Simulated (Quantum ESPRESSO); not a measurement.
# The valence band of MnSb as photoemission sees it, part 6 of 19

What would valence photoemission of MnSb look like, and what sets its shape?

Quantum ESPRESSO 7.5; DFT, PBE, plane waves, ultrasoft GBRV pseudopotentials, scalar-relativistic (the session's first sound run).

So far. Step 5 (The base run: bands): Of the bands kept, 7 cross the Fermi level on this path, both spins counted. Step 6 (With spin–orbit coupling: self-consistent run): The run ends at a pressure of -2.07 GPa.

The database entry behind the starting cell differs from later determinations by our own check (a about 0.5 % long), so it need not match the best structure at ambient conditions.

### 8. Antiparallel moments: self-consistent run

This step: DFT, PBE, plane waves, ultrasoft GBRV pseudopotentials, scalar-relativistic (Quantum ESPRESSO 7.5).

The spectrum can hang on the magnetic order, so an antiparallel start is tried.

Contents of scf.in:

```
&control
  calculation = 'scf'
  prefix = 'pes'
  outdir = './tmp'
  pseudo_dir = './pp'
  tprnfor = .true.
  tstress = .true.
/
&system
  ibrav = 0
  nat = 4
  ntyp = 3
  ecutwfc = 40.0
  ecutrho = 200.0
  occupations = 'smearing'
  nbnd = 44
  smearing = 'fd'
  degauss = 0.00367
  nspin = 2
  starting_magnetization(2) = 0.267
  starting_magnetization(3) = -0.267
/
&electrons
  conv_thr = 2.4e-08
  mixing_beta = 0.3
  electron_maxstep = 120
/
ATOMIC_SPECIES
Sb 121.7600 sb_pbe_v1.4.uspp.F.UPF
Mn 54.9380 mn_pbe_v1.5.uspp.F.UPF
Mn1 54.9380 mn_pbe_v1.5.uspp.F.UPF
CELL_PARAMETERS angstrom
 4.150000000 0.000000000 0.000000000
 -2.075000000 3.594005426 0.000000000
 0.000000000 0.000000000 5.780000000
ATOMIC_POSITIONS crystal
Sb 0.666666667 0.333333333 0.750000000
Sb 0.333333333 0.666666667 0.250000000
Mn 0.000000000 0.000000000 0.500000000
Mn1 0.000000000 0.000000000 0.000000000
K_POINTS automatic
12 12 6 0 0 0
```

The run is started by

```bash
OMP_NUM_THREADS=1 mpirun -n 4 pw.x -nk 4 -in scf.in > scf.out
```

The log of the run:

```text
[banner, memory and clock lines left out]
Program PWSCF v.7.5 starts

          URL

     Message from routine setup:
     using ibrav=0 with symmetry is DISCOURAGED, use correct ibrav instead

     G-vector sticks info

     bravais-lattice index     =            0
     lattice parameter (alat)  =       7.8424  a.u.
     unit-cell volume          =     581.7699 (a.u.)^3
     number of atoms/cell      =            4
     number of atomic types    =            3
     number of electrons       =        60.00
     number of Kohn-Sham states=           44
     kinetic-energy cutoff     =      40.0000  Ry
     charge density cutoff     =     200.0000  Ry
     scf convergence threshold =      2.4E-08
     mixing beta               =       0.3000
     number of iterations used =            8  plain     mixing
     Exchange-correlation=  SLA  PW   PBX  PBC
                           (   1   4   3   4   0   0   0)

     celldm(1)=   7.842363  celldm(2)=   0.000000  celldm(3)=   0.000000
     celldm(4)=   0.000000  celldm(5)=   0.000000  celldm(6)=   0.000000

     crystal axes: (cart. coord. in units of alat)
               a(1) = (   1.000000   0.000000   0.000000 )
               a(2) = (  -0.500000   0.866025   0.000000 )
               a(3) = (   0.000000   0.000000   1.392771 )

     reciprocal axes: (cart. coord. in units 2 pi/alat)
               b(1) = (  1.000000  0.577350 -0.000000 )
               b(2) = (  0.000000  1.154701  0.000000 )
               b(3) = (  0.000000 -0.000000  0.717993 )

     PseudoPot. # 1 for Sb read from file:
     ./pp/sb_pbe_v1.4.uspp.F.UPF
     Pseudo is Ultrasoft + core correction, Zval = 15.0
     Generated by new atomic code, or converted to UPF format
     Using radial grid of  891 points,  6 beta functions with:
                l(1) =   0
                l(2) =   0
                l(3) =   1
                l(4) =   1
                l(5) =   2
                l(6) =   2
     Q(r) pseudized with  8 coefficients,  rinner =    1.350   1.350   1.350
                                                       1.350   1.350

     PseudoPot. # 2 for Mn read from file:
     ./pp/mn_pbe_v1.5.uspp.F.UPF
     Pseudo is Ultrasoft + core correction, Zval = 15.0
     Generated by new atomic code, or converted to UPF format
     Using radial grid of  859 points,  6 beta functions with:
                l(1) =   0
                l(2) =   0
                l(3) =   1
                l(4) =   1
                l(5) =   2
                l(6) =   2
     Q(r) pseudized with  8 coefficients,  rinner =    0.950   0.950   0.950
                                                       0.950   0.950

     PseudoPot. # 3 for Mn read from file:
     ./pp/mn_pbe_v1.5.uspp.F.UPF
     Pseudo is Ultrasoft + core correction, Zval = 15.0
     Generated by new atomic code, or converted to UPF format
     Using radial grid of  859 points,  6 beta functions with:
                l(1) =   0
                l(2) =   0
                l(3) =   1
                l(4) =   1
                l(5) =   2
                l(6) =   2
     Q(r) pseudized with  8 coefficients,  rinner =    0.950   0.950   0.950
                                                       0.950   0.950

     atomic species   valence    mass     pseudopotential
     Sb               15.00   121.76000     Sb( 1.00)
     Mn               15.00    54.93800     Mn( 1.00)
     Mn1              15.00    54.93800     Mn( 1.00)

     Starting magnetic structure
     atomic species   magnetization
     Sb              0.000
     Mn              0.267
     Mn1            -0.267

     12 Sym. Ops., with inversion, found

   Cartesian axes

     site n.     atom                  positions (alat units)
         1        Sb     tau(   1) = (   0.5000000   0.2886751   1.0445783  )
         2        Sb     tau(   2) = (  -0.0000000   0.5773503   0.3481928  )
         3        Mn     tau(   3) = (   0.0000000   0.0000000   0.6963855  )
         4        Mn1    tau(   4) = (   0.0000000   0.0000000   0.0000000  )

     number of k points=   100  Fermi-Dirac smearing, width (Ry)=  0.0037

     Number of k-points >= 100: set verbosity='high' to print them.

     Dense  grid:    27823 G-vectors     FFT dimensions: (  36,  36,  50)

     Smooth grid:    19843 G-vectors     FFT dimensions: (  32,  32,  45)

     Check: negative core charge=   -0.000033
     Generating pointlists ...
     new r_m :   0.2781 (alat units)  2.1811 (a.u.) for type    1
     new r_m :   0.2781 (alat units)  2.1811 (a.u.) for type    2
     new r_m :   0.2781 (alat units)  2.1811 (a.u.) for type    3

     Initial potential from superposition of free atoms

     starting charge      56.9998, renormalised to      60.0000
     Starting wfcs are   44 randomized atomic wfcs

     per-process dynamical memory:   120.5 Mb

     Self-consistent Calculation

     iteration #  1     ecut=    40.00 Ry     beta= 0.30
     Davidson diagonalization with overlap
     ethr =  1.00E-02,  avg # of iterations =  5.9

     total energy              =    -789.40483582 Ry
     estimated scf accuracy    <      11.20033248 Ry

     total magnetization       =     0.00 Bohr mag/cell
     absolute magnetization    =     4.92 Bohr mag/cell

     iteration #  2     ecut=    40.00 Ry     beta= 0.30
     Davidson diagonalization with overlap
     ethr =  1.00E-02,  avg # of iterations =  3.1

     total energy              =    -790.23576940 Ry
     estimated scf accuracy    <      15.62119658 Ry

     total magnetization       =     0.00 Bohr mag/cell
     absolute magnetization    =     2.70 Bohr mag/cell

     iteration #  3     ecut=    40.00 Ry     beta= 0.30
     Davidson diagonalization with overlap
     ethr =  1.00E-02,  avg # of iterations =  2.0

     total energy              =    -792.21300701 Ry
     estimated scf accuracy    <       0.69755870 Ry

     total magnetization       =     0.00 Bohr mag/cell
     absolute magnetization    =     6.90 Bohr mag/cell

     iteration #  4     ecut=    40.00 Ry     beta= 0.30
     Davidson diagonalization with overlap
     ethr =  1.16E-03,  avg # of iterations =  1.8

     total energy              =    -792.29698767 Ry
     estimated scf accuracy    <       0.01980687 Ry

     total magnetization       =     0.01 Bohr mag/cell
     absolute magnetization    =     6.95 Bohr mag/cell

     iteration #  5     ecut=    40.00 Ry     beta= 0.30
     Davidson diagonalization with overlap
     ethr =  3.30E-05,  avg # of iterations =  4.4

     total energy              =    -792.30156610 Ry
     estimated scf accuracy    <       0.01250678 Ry

     total magnetization       =    -0.05 Bohr mag/cell
     absolute magnetization    =     7.12 Bohr mag/cell

     iteration #  6     ecut=    40.00 Ry     beta= 0.30
     Davidson diagonalization with overlap
     ethr =  2.08E-05,  avg # of iterations =  1.2

     total energy              =    -792.30396645 Ry
     estimated scf accuracy    <       0.01396502 Ry

     total magnetization       =     0.06 Bohr mag/cell
     absolute magnetization    =     7.15 Bohr mag/cell

     iteration #  7     ecut=    40.00 Ry     beta= 0.30
     Davidson diagonalization with overlap
     ethr =  2.08E-05,  avg # of iterations =  1.0

     total energy              =    -792.30541316 Ry
     estimated scf accuracy    <       0.00302824 Ry

     total magnetization       =     0.00 Bohr mag/cell
     absolute magnetization    =     7.25 Bohr mag/cell

     iteration #  8     ecut=    40.00 Ry     beta= 0.30
     Davidson diagonalization with overlap
     ethr =  5.05E-06,  avg # of iterations =  1.8

     negative rho (up, down):  8.127E-07 9.388E-07

     total energy              =    -792.30593624 Ry
     estimated scf accuracy    <       0.00030333 Ry

     total magnetization       =    -0.00 Bohr mag/cell
     absolute magnetization    =     7.30 Bohr mag/cell

     iteration #  9     ecut=    40.00 Ry     beta= 0.30
     Davidson diagonalization with overlap
     ethr =  5.06E-07,  avg # of iterations =  2.7

     negative rho (up, down):  1.632E-05 1.642E-05

     total energy              =    -792.30604177 Ry
     estimated scf accuracy    <       0.00012299 Ry

     total magnetization       =     0.00 Bohr mag/cell
     absolute magnetization    =     7.33 Bohr mag/cell

     iteration # 10     ecut=    40.00 Ry     beta= 0.30
     Davidson diagonalization with overlap
     ethr =  2.05E-07,  avg # of iterations =  2.0

     negative rho (up, down):  3.148E-05 3.164E-05

     total energy              =    -792.30608032 Ry
     estimated scf accuracy    <       0.00002845 Ry

     total magnetization       =     0.00 Bohr mag/cell
     absolute magnetization    =     7.37 Bohr mag/cell

     iteration # 11     ecut=    40.00 Ry     beta= 0.30
     Davidson diagonalization with overlap
     ethr =  4.74E-08,  avg # of iterations =  2.0

     negative rho (up, down):  3.961E-05 3.968E-05

     total energy              =    -792.30608692 Ry
     estimated scf accuracy    <       0.00000413 Ry

     total magnetization       =    -0.00 Bohr mag/cell
     absolute magnetization    =     7.38 Bohr mag/cell

     iteration # 12     ecut=    40.00 Ry     beta= 0.30
     Davidson diagonalization with overlap
     ethr =  6.88E-09,  avg # of iterations =  2.1

     negative rho (up, down):  3.999E-05 4.000E-05

     total energy              =    -792.30608921 Ry
     estimated scf accuracy    <       0.00000029 Ry

     total magnetization       =    -0.00 Bohr mag/cell
     absolute magnetization    =     7.39 Bohr mag/cell

     iteration # 13     ecut=    40.00 Ry     beta= 0.30
     Davidson diagonalization with overlap
     ethr =  4.78E-10,  avg # of iterations =  2.1

     negative rho (up, down):  4.045E-05 4.046E-05

     total energy              =    -792.30608947 Ry
     estimated scf accuracy    <       0.00000006 Ry

     total magnetization       =     0.00 Bohr mag/cell
     absolute magnetization    =     7.39 Bohr mag/cell

     iteration # 14     ecut=    40.00 Ry     beta= 0.30
     Davidson diagonalization with overlap
     ethr =  9.34E-11,  avg # of iterations =  2.0

     negative rho (up, down):  4.095E-05 4.103E-05

     Magnetic moment per site  (integrated on atomic sphere of radius R)
     atom   1 (R=0.278)  charge= 12.4785  magn= -0.0000
     atom   2 (R=0.278)  charge= 12.4785  magn= -0.0000
     atom   3 (R=0.278)  charge= 13.7185  magn=  3.4125
     atom   4 (R=0.278)  charge= 13.7185  magn= -3.4125

     End of self-consistent calculation

     Number of k-points >= 100: set verbosity='high' to print the bands.

     the Fermi energy is    12.0919 ev

!    total energy              =    -792.30608962 Ry
     estimated scf accuracy    <       0.00000002 Ry
     smearing contrib. (-TS)   =      -0.00229831 Ry
     internal energy E=F+TS    =    -792.30379131 Ry

     The total energy is F=E-TS. E is the sum of the following terms:
     one-electron contribution =    -398.82326746 Ry
     hartree contribution      =     228.81151934 Ry
     xc contribution           =    -141.45107173 Ry
     ewald contribution        =    -480.84097146 Ry

     total magnetization       =     0.00 Bohr mag/cell
     absolute magnetization    =     7.39 Bohr mag/cell

     convergence has been achieved in  14 iterations

     negative rho (up, down):  4.095E-05 4.103E-05

     Forces acting on atoms (cartesian axes, Ry/au):

     atom    1 type  1   force =    -0.00000000   -0.00000000    0.00003758
     atom    2 type  1   force =    -0.00000000   -0.00000000   -0.00003758
     atom    3 type  2   force =     0.00000000   -0.00000000    0.00000000
     atom    4 type  3   force =    -0.00000000    0.00000000    0.00000000

     Total force =     0.000053     Total SCF correction =     0.000086
     SCF correction compared to forces is large: reduce conv_thr to get better values

     Computing stress (Cartesian axis) and pressure

     negative rho (up, down):  4.095E-05 4.103E-05
          total   stress  (Ry/bohr**3)                   (kbar)     P=      -32.11
  -0.00021847  -0.00000000  -0.00000000          -32.14       -0.00       -0.00
   0.00000000  -0.00021847  -0.00000000            0.00      -32.14       -0.00
  -0.00000000  -0.00000000  -0.00021795           -0.00       -0.00      -32.06

     XML data file, charge density, pseudopotentials, collected wavefunctions

                                        0.00s GPU  (    2453 calls)
```

Elapsed: 91 s, on 4 MPI ranks of Arm Neoverse V2, shared host.

Numbers from this step:

* free energy: -10779.8735 eV
* Fermi energy: 12.09 eV
* pressure: -3.211 GPa
* absolute magnetization: 7.39 μB
* site moments: 0, 0, 3.413, -3.413 μB

The cell carries a net spin moment of 0.00 μB and an absolute one of 7.39 μB, so the moments cancel.

(Part 6 of 19 ends here.)

[Logs are printed without paths, hosts, clocks, repeated set-up lines and the standing remarks that a program may print on its own settings, such as how far it seeks lower states.]

[Hosts, paths, dates, database ids (printed as entryN), source tags and the programs' standing remarks are cut or masked in the printed files.]

[Maps of the electrostatic potential energy from the unnamed code leave out the sawtooth potential of an applied field or a dipole correction, so their vacuum need not be flat; work functions include it.]

[Peak lists hold at most the 14 tallest peaks of each spectrum; further lines can be left out.]
